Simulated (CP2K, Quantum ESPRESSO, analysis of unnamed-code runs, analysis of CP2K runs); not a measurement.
# Where K_i (8-fold void) puts its levels in KI (Fm-3m) (CP2K)

Question: at which Fermi levels does K_i (8-fold void) in KI (Fm-3m) change its charge? Model: a cell of 64 host atoms with 1 K put in.

Program: CP2K 2026.2. Level of theory: CP2K Gaussian and plane waves DFT, PBEsol, SR-DZVP basis, GTH potentials; charged supercells in a uniform background, point-charge correction with alignment at far sites; energies and band edges count from a defect-free reference that was run again at each level. Results are calculated unless marked as measured.

**1. Set-up**

The cell holds 65 atoms: 33 K and 32 I. Cell: a = 14.170 Å, b = 14.170 Å, c = 14.170 Å, α = 90.0°, β = 90.0°, γ = 90.0°. It derives from KI (space group Fm-3m). Nearest the centre at fractional (0.376, 0.375, 0.376): K65 at 0.00 Å, K57 at 3.03 Å, I31 at 3.03 Å, K34 at 3.04 Å, I46 at 3.05 Å, K12 at 3.06 Å, I53 at 3.07 Å, I8 at 3.07 Å.

Known beforehand: the electronic dielectric constant, 2.96, and the static one, 5.51, from a response run on this crystal (DFPT, PBEsol, Quantum ESPRESSO) at that run's own cell.

The cell's shortest repeat is 14.2 Å.

The lattice is that of the generated start and is not relaxed at this level, so the cell is under some stress. The defect cells started from host positions that belonged to a slightly different cell and were relaxed from there (far atoms can keep part of that offset, which is not corrected); the defect-free reference was therefore run again, with its atoms relaxed in this cell from the symmetric sites after random displacements of about 0.02 Å, and all energies, band edges, site potentials and the largest displacements by state count from it. The distances above are those of the first positions.

**2. Band edges**

Levels are counted from the valence top, which comes from the defect-free supercell, zone centre alone; the energy of the host comes from the defect-free supercell at the defects' own k-points, so that the host's part of the sampling error cancels.

The reference run again (same program, basis, grids and k-point as the defect cells; input and log not shown here) gives a total energy of -34599.587 eV, 0.049 eV below the mismatched cell, a highest filled level at 0.319 eV and a lowest empty one at 4.030 eV on its own zero.

The gap at this level is 3.71 eV.

Test of the sampling: at the zone centre alone the host's energy lies 4 meV an atom above its value on a dense mesh of the primitive cell, both taken in plane waves, close enough for the relaxations.

**3. Relaxing each charge state**

Each state starts from the atoms near the defect displaced at random, so that no symmetry of the ideal site is imposed. An odd electron count needs spin polarisation, and the total moment is held fixed to keep the state apart from its neighbours in spin. Charge +1 is shown in full.

File defect.inp:

```
&GLOBAL
  PROJECT defect
  RUN_TYPE GEO_OPT
  PRINT_LEVEL LOW
&END GLOBAL
&FORCE_EVAL
  METHOD QS
  &DFT
    BASIS_SET_FILE_NAME BASIS_MOLOPT
    POTENTIAL_FILE_NAME GTH_POTENTIALS
    CHARGE 1
    &MGRID
      CUTOFF 500
      REL_CUTOFF 45
      NGRIDS 5
    &END MGRID
    &QS
      METHOD GPW
      EPS_DEFAULT 1.0E-10
      EXTRAPOLATION USE_PREV_P
    &END QS
    &SCF
      SCF_GUESS ATOMIC
      EPS_SCF 1.0E-5
      MAX_SCF 150
      ADDED_MOS 16
      CHOLESKY OFF
      EPS_EIGVAL 1.0E-7
      &DIAGONALIZATION ON
        ALGORITHM STANDARD
      &END DIAGONALIZATION
      &MIXING ON
        METHOD BROYDEN_MIXING
        ALPHA 0.4
        BETA 1.5
        NBUFFER 8
      &END MIXING
      &SMEAR ON
        METHOD FERMI_DIRAC
        ELECTRONIC_TEMPERATURE [K] 116.045
      &END SMEAR
    &END SCF
    &XC
      &XC_FUNCTIONAL
        &GGA_X_PBE_SOL
        &END GGA_X_PBE_SOL
        &GGA_C_PBE_SOL
        &END GGA_C_PBE_SOL
      &END XC_FUNCTIONAL
    &END XC
    &PRINT
      &KPOINTS ON
      &END KPOINTS
      &MULLIKEN ON
        &EACH
          QS_SCF 0
          GEO_OPT 0
          CELL_OPT 0
          MD 0
        &END EACH
        ADD_LAST NUMERIC
      &END MULLIKEN
      &MO ON
        ENERGIES T
        OCCUPATION_NUMBERS T
        &EACH
          QS_SCF 0
          GEO_OPT 0
          CELL_OPT 0
          MD 0
        &END EACH
        ADD_LAST NUMERIC
      &END MO
      &E_DENSITY_CUBE ON
        STRIDE 2 2 2
        &EACH
          QS_SCF 0
          GEO_OPT 0
          CELL_OPT 0
          MD 0
        &END EACH
        ADD_LAST NUMERIC
      &END E_DENSITY_CUBE
      &V_HARTREE_CUBE ON
        STRIDE 2 2 2
        &EACH
          QS_SCF 0
          GEO_OPT 0
          CELL_OPT 0
          MD 0
        &END EACH
        ADD_LAST NUMERIC
      &END V_HARTREE_CUBE
    &END PRINT
  &END DFT
  &SUBSYS
    &CELL
      A 14.1697424000 0.0000000000 0.0000000000
      B 0.0000000000 14.1697424000 0.0000000000
      C 0.0000000000 0.0000000000 14.1697424000
      PERIODIC XYZ
    &END CELL
    &COORD
      K   0.0178175719 0.0195510563 0.0326369625
      K   0.0281665719 3.5514390563 3.5628409625
      K   3.5569425719 0.0208330563 3.5327689625
      K   3.5620135719 3.5172890563 0.0304639625
      I   0.0349935719 0.0353250563 3.5565239625
      I   0.0345935719 3.5382370562 0.0326909625
      I   3.5467405719 -0.0164359437 0.0144899625
      I   3.5806621524 3.5057000779 3.5807484780
      K   0.0140245719 0.0099700563 7.0825309625
      K   0.0165765719 3.5693620563 10.6165219625
      K   3.5527815719 0.0080090563 10.5911719625
      K   3.5118875609 3.5224218298 7.0930985475
      I   0.0226615719 0.0402610563 10.6038179625
      I   0.0296195719 3.5503070562 7.0937109625
      I   3.5373185719 0.0077910563 7.0591479625
      I   3.5441495719 3.5395010563 10.6155439625
      K   0.0494955719 7.0674670563 0.0317649625
      K   0.0188385719 10.6174910562 3.5485829625
      K   3.5767545534 7.0177736852 3.5078845864
      K   3.5594855719 10.5711050562 0.0057439625
      I   0.0356815719 7.0877870562 3.5532499625
      I   0.0249495719 10.5983650562 0.0124749625
      I   3.5717105719 7.0560150562 -0.0075350375
      I   3.5332115719 10.5886690562 3.5281229625
      K   0.0240615719 7.0780940563 7.0925779625
      K   0.0153285719 10.6243320563 10.5955749625
      K   3.5502355719 7.0744990563 10.5740319625
      K   3.5537265719 10.5875390562 7.0497379625
      I   0.0286785719 7.0989410562 10.6222949625
      I   0.0198825719 10.5936900562 7.0677809625
      I   3.5893617121 7.0456886142 7.0467871484
      I   3.5438135719 10.5951770562 10.5798589625
      K   7.0800005719 0.0058330563 0.0262779625
      K   7.0674998607 3.5388060379 3.5334938613
      K   10.6073225719 0.0478800563 3.5718349625
      K   10.5882675719 3.5501860563 0.0165829625
      I   7.0768615719 0.0406980563 3.5522049625
      I   7.0681985719 3.5340440563 0.0426259625
      I   10.6014475719 0.0192710563 0.0457719625
      I   10.6049275719 3.5807280563 3.5519829625
      K   7.0571925719 0.0375690563 7.0786109625
      K   7.0667085719 3.5503980563 10.6072039625
      K   10.6132425719 0.0256010563 10.6115459625
      K   10.6184075719 3.5739150563 7.0734599625
      I   7.0794155719 0.0299470563 10.6009639625
      I   7.0774609820 3.6041420264 7.0919549845
      I   10.5865095719 0.0435380563 7.0852969625
      I   10.5965985719 3.5567330563 10.5923319625
      K   7.0847725719 7.0711450563 0.0286999625
      K   7.0584435719 10.6186780562 3.5453539625
      K   10.6180605719 7.1019110563 3.5571229625
      K   10.6212125719 10.5862140562 0.0319219625
      I   7.1036242463 7.0458308329 3.5621714080
      I   7.1004485719 10.5931740562 0.0213279625
      I   10.6089595719 7.0658460563 0.0207519625
      I   10.6045035719 10.6200220562 3.5607249625
      K   7.0734410188 7.1000961288 7.0318903384
      K   7.0734465719 10.6118250562 10.5987079625
      K   10.6024085719 7.0777880563 10.6109259625
      K   10.5833815719 10.6113390562 7.0787919625
      I   7.0644475719 7.0766220562 10.6030649625
      I   7.0646885719 10.6172270562 7.0687549625
      I   10.5963825719 7.0891590562 7.0929859625
      I   10.5912925719 10.6009540562 10.5992269625
      K   5.2959019384 5.3107194926 5.2954022119
    &END COORD
    &KIND K
      BASIS_SET DZVP-MOLOPT-SR-GTH-q9
      POTENTIAL GTH-PBE-q9
    &END KIND
    &KIND I
      BASIS_SET DZVP-MOLOPT-SR-GTH-q7
      POTENTIAL GTH-PBE-q7
    &END KIND
    &PRINT
      &ATOMIC_COORDINATES ON
      &END ATOMIC_COORDINATES
      &CELL ON
      &END CELL
    &END PRINT
  &END SUBSYS
  &PRINT
    &FORCES ON
    &END FORCES
  &END PRINT
&END FORCE_EVAL
&MOTION
  &GEO_OPT
    OPTIMIZER BFGS
    MAX_ITER 80
    MAX_FORCE [eV*angstrom^-1] 0.04
    RMS_FORCE [eV*angstrom^-1] 0.04
    MAX_DR 5.0E-2
    RMS_DR 3.0E-2
  &END GEO_OPT
  &PRINT
    &TRAJECTORY ON
    &END TRAJECTORY
    &CELL ON
    &END CELL
    &FORCES ON
    &END FORCES
    &RESTART OFF
    &END RESTART
    &RESTART_HISTORY OFF
    &END RESTART_HISTORY
  &END PRINT
&END MOTION
```

The run is started by

```sh
$ OMP_NUM_THREADS=1 cp2k.psmp -i defect.inp -o defect.out
```

Numbers of over 12 decimals in the logs are rounded to 6 here.

The log of the run:

```text
CP2K| version string:                                       CP2K version 2026.2
 CP2K| Input file name                                                defect.inp

[...]
GLOBAL| Basis set file name                                        BASIS_MOLOPT
 GLOBAL| Potential file name                                      GTH_POTENTIALS
[...]
GLOBAL| Project name                                                     defect
 GLOBAL| Run type                                                        GEO_OPT
[...]
GLOBAL| Total number of message passing processes                             1
 GLOBAL| Number of threads for this process                                    1
[...]
CELL| Volume [angstrom^3]:                                          2845.023546
 CELL| Vector a [angstrom]:      14.170     0.000     0.000   |a| =    14.169742
 CELL| Vector b [angstrom]:       0.000    14.170     0.000   |b| =    14.169742
 CELL| Vector c [angstrom]:       0.000     0.000    14.170   |c| =    14.169742
 CELL| Angle (b,c), alpha [degree]:                                    90.000000
 CELL| Angle (a,c), beta  [degree]:                                    90.000000
 CELL| Angle (a,b), gamma [degree]:                                    90.000000
 CELL| Numerically orthorhombic:                                             YES
 CELL| Periodicity                                                           XYZ

[...]
TOTAL NUMBERS AND MAXIMUM NUMBERS

  Total number of            - Atomic kinds:                                   2
                             - Atoms:                                         65
                             - Shell sets:                                    65
                             - Shells:                                       358
                             - Primitive Cartesian functions:                358
                             - Cartesian basis functions:                    943
                             - Spherical basis functions:                    878

  Maximum angular momentum of- Orbital basis functions:                        2
                             - Local part of the GTH pseudopotential:          2
                             - Non-local part of the GTH pseudopotential:      4

 MODULE QUICKSTEP: ATOMIC COORDINATES IN ANGSTROM

   Atom Kind Element         X             Y             Z       Z(eff)     Mass
[... as in the input ...]

 SCF PARAMETERS         Density guess:                                    ATOMIC
                        --------------------------------------------------------
                        max_scf:                                             150
                        max_scf_history:                                       0
[...]
Number of occupied orbitals:                                                260
 Number of molecular orbitals:                                               276

 Number of orbital functions:                                                878
 Number of independent orbital functions:                                    878

 SCF WAVEFUNCTION OPTIMIZATION

  Step     Update method    Convergence         Total energy    Change
  ------------------------------------------------------------------------------
     1 Broy./Diag. 0.40E+00     0.00002724     -1299.7957339676 -1.30E+03
     2 Broy./Diag. 0.40E+00     0.00000237     -1299.7957195136  1.45E-05

  *** SCF run converged in     2 steps ***

  Electronic density on regular grids:       -520.0000000034       -0.0000000034
  Core density on regular grids:              520.9999999316       -0.0000000684
  Total charge density on r-space grids:        0.9999999282
  Total charge density g-space grids:           0.9999999282

  Overlap energy of the core charge distribution:               0.000000
  Self energy of the core charge distribution:              -2674.963863
  Core Hamiltonian energy:                                    602.228810
  Hartree energy:                                             985.918233
  Exchange-correlation energy:                               -212.978900
  Electronic entropic energy:                                  -0.000000
  Fermi energy:                                                 0.139347

  Total energy:                                             -1299.795720
  Total energy (extrapolated to T->0):                      -1299.795720

 MO| EIGENVALUES AND OCCUPATION NUMBERS
 MO|
 MO|  Index      Eigenvalue [a.u.]        Eigenvalue [eV]             Occupation
 [... lower levels ...]
 MO|    251               0.008657               0.235563               2.000000
 MO|    252               0.008716               0.237167               2.000000
 MO|    253               0.008756               0.238264               2.000000
[...]
MO|    275               0.218407               5.943167               0.000000
 MO|    276               0.218432               5.943834               0.000000
 MO| Sum:                                                             520.000000
 MO| E(Fermi):            0.139347 a.u.          3.791833 eV
 MO| Band gap:            0.134565 a.u.          3.661709 eV

 The electron density is written in Cube    file format to the file:

 defect-ELECTRON_DENSITY-1_7.cube

 !-----------------------------------------------------------------------------!
                     Mulliken Population Analysis

 #  Atom  Element  Kind  Atomic population                           Net charge
       1     K        1          8.494928                              0.505072
       2     K        1          8.527388                              0.472612
       3     K        1          8.526290                              0.473710
[...]
64     I        2          7.471632                             -0.471632
      65     K        1          8.934382                              0.065618
 # Total charge                            520.000000                  1.000000

 !-----------------------------------------------------------------------------!

 ENERGY| Total FORCE_EVAL ( QS ) energy [hartree]          -1299.795720
```

It took 18 min on 1 thread of Arm Neoverse V2, shared host; peak memory 4.6 GiB.

The steps and moves of this run count from the displaced start.

Step by step:

```tsv
step	energy less that of the first step (eV)
0	0.0000
1	-0.4394
2	-0.8798
3	-0.9321
4	-0.9690
5	-0.9896
6	-0.9986
7	-1.0034
```

The atoms that moved most (Å):

```tsv
atom	dx	dy	dz	length
K19	-0.269	0.292	-0.237	0.463
K57	0.256	0.244	0.289	0.457
K34	0.274	-0.245	-0.236	0.437
K12	-0.217	-0.237	0.242	0.402
I31	-0.118	0.101	0.093	0.181
I46	0.081	-0.121	0.073	0.163
I8	-0.107	-0.057	-0.108	0.162
I53	0.058	0.104	-0.092	0.150
```

Neighbours of K65 at the end:

```tsv
atom	distance (Å)
I31	3.188
I46	3.190
I8	3.190
I53	3.192
K34	3.490
K19	3.492
K12	3.502
K57	3.507
```

Energies on the run's own zero. States near gap, by row:

```tsv
spin	k	band	energy (eV)	filled by count
both	0	256	0.2405	1
both	0	257	0.2415	1
both	0	258	0.4408	1
both	0	259	0.4415	1
both	0	260	0.442	1
both	0	261	4.104	0
both	0	262	5.303	0
both	0	263	5.383	0
both	0	264	5.384	0
```

The states that were run, at the zone centre alone, on 1 thread of Arm Neoverse V2, shared host:

```tsv
charge	moment (μB)	outcome	structures computed	largest displacement of a host atom from its site (Å)	lowest empty less highest filled level (eV)	time
0	1	crashed	-	-	-	1.7 min
+1	0	converged	8	0.44	3.66	18 min
−1	0	converged	9	0.45	1.21	20 min
```

Against the host's sites the lattice moves most at charge −1 (0.45 Å); the smallest move among the states is 0.44 Å.

**4. Corrections and levels**

A charged cell interacts with its images and the background. The point-charge term, screened by the static dielectric constant, takes that out, and the potential far from the defect is aligned with the host's. Chemical potentials: I (solid I2 (Cmce)) and K (bcc), run alike.

By state, in eV; the first energy still holds the atoms taken out or put in:

```tsv
charge	moment (μB)	energy over the host, electrons at the valence top	point-charge term	potential shift at far sites	its spread	correction
−1	0	-761.844	0.262	0.252	0.030	0.010
+1	0	-769.337	0.262	0.088	0.003	0.350
```

Potentials at atomic sites for charge −1, some of the atoms; distances and the model charge refer to the site on which the defect was built:

```tsv
atom	distance from that site (Å)	potential less the host's (eV)	point-charge model (eV)
I31	3.186	-0.227	0.316
K19	3.521	-0.303	0.241
I61	5.902	0.040	-0.010
I24	5.926	0.032	-0.011
I37	5.940	0.033	-0.012
K3	5.957	0.149	-0.013
I29	7.713	0.139	-0.088
I6	7.731	0.138	-0.089
I7	7.756	0.133	-0.089
K18	7.778	0.158	-0.090
I22	9.201	0.166	-0.128
```

Over the charge states the far sites scatter by a standard deviation of up to 0.03 eV about the model once its mean shift is taken off, which is the uncertainty of the alignment.

Limit set by the element alone; other compounds of these elements are not counted. Chemical potentials from the elements' reference states: I 0.00 eV, K -3.04 eV. Formation energy by charge state (I-rich; gap 3.71 eV):

```tsv
charge	at valence top (eV)	at conduction bottom (eV)	correction included (eV)
+1	1.04	4.75	0.35
−1	8.19	4.48	0.01
```

```
Fermi level (eV)  lowest formation energy (eV)
            0.00                          1.04
            0.34                          1.38
            0.67                          1.71
            1.01                          2.05
            1.35                          2.39
            1.69                          2.72
            2.03                          3.06
            2.36                          3.40
            2.70                          3.74
            3.04                          4.08
            3.37                          4.41
            3.71                          4.48
```

Limit set by the element alone; other compounds of these elements are not counted. Chemical potentials from the elements' reference states: K 0.00 eV, I -3.04 eV. Formation energy by charge state (K-rich; gap 3.71 eV):

```tsv
charge	at valence top (eV)	at conduction bottom (eV)	correction included (eV)
+1	-2.00	1.71	0.35
−1	5.15	1.44	0.01
```

(Fermi level (eV), lowest formation energy (eV)): (0.00, -2.00), (0.34, -1.66), (0.67, -1.33), (1.01, -0.99), (1.35, -0.65), (1.69, -0.32), (2.03, 0.02), (2.36, 0.36), (2.70, 0.70), (3.04, 1.03), (3.37, 1.37), (3.71, 1.44)

So at this level: (+1/−1) at 3.58 eV (3.75 without the correction), in a gap of 3.71 eV. Before or after the correction (+1/−1) lies near a band edge or past it: the carrier may then sit in a band, where the correction doesn't apply, so this need not be the level of a bound state. Charge 0 was not obtained, so a level that spans it is only the mean of those that it hides. At the zone centre alone a defect band is sampled at one point, which in cells of this size can move these levels by tenths of an eV or more.

The charge transition levels (eV, zero at the valence-band top of the host):

```tsv
	conduction bottom	valence top
K_i (8-fold void)	3.71	0.00
```

```tsv
	level	energy (eV)
K_i (8-fold void)	(+1/−1)	3.58
```

**5. Outcome**

```
gap of the host (CP2K, PBEsol)                   : 3.71 eV
level (plus 1/minus 1), CP2K, PBEsol, SR-DZVP, Γ : 3.58 eV above the valence top, near a band edge before or after the correction
```

**Reading.** At the level trusted most (CP2K, PBEsol, SR-DZVP, Γ) the charge changes at 3.58 eV (+1/−1) above the valence top, in a gap of 3.71 eV. Without the point-charge correction (+1/−1) would lie near a band edge or past it, so the depth rests on a correction that holds for a bound carrier alone. Charge 0 was not obtained at that level, so a level that spans it is only the mean of the two that it hides, and no sign that this charge is unstable. (+1/−1) lies within 0.15 eV of a band edge, so whether the charge beyond is stable at all is within the error of the correction. Of the charges placed (−1 and +1), the lowest changes at 3.58 eV (+1/−1) above the valence top, in a gap of 3.71 eV. (+1/−1) reaches a band edge before or after the correction; the carrier may then sit in a band, where the point-charge correction doesn't apply and the value depends on how these k-points fill the band, which is not corrected here. Run too, but set aside: CP2K, HSE06, UZH-DZVP, ADMM, Γ (with potassium this set-up gives total energies about 60 eV a K atom above the first level, unlike all other elements run alike, and the cause was not found). CP2K warns that the screened exchange reaches further than half the cell and that total energies may suffer; neither this nor the small auxiliary basis was tested against a larger cell or plane waves, so the hybrid's gap and levels are rough. Not obtained: charge 0 with moment 1 μB (crashed). The formation energy turns negative for some Fermi levels (K-rich), which would push the Fermi level away from there. Only the charges −1 and +1 were placed; others may be stable too. Limits: PBEsol makes the gap too small and tends to spread out bound carriers; spin–orbit coupling, which can matter with heavy atoms, is left out.

[Logs are printed without paths, hosts, clocks, repeated set-up lines and the standing remarks that a program may print on its own settings, such as how far it seeks lower states.]

[Hosts, paths, dates, database ids (printed as entryN), source tags and the programs' standing remarks are cut or masked in the printed files.]

[For some hosts the program warned that the k-mesh of the response run may be too coarse for force constants and the static dielectric constant; such warnings are not shown here.]

[Charge tables in the logs are Mulliken or Hirshfeld populations, whose sizes and signs can differ; where basis functions stand at a vacancy, SIESTA counts their charge against the missing atom's valence.]

[In relaxation paths of CP2K, step 0 can be the structure after the first move, since the trajectory file begins there, and the last row can be the final structure solved once more.]

[This study's Quantum ESPRESSO runs used version 7.5.]
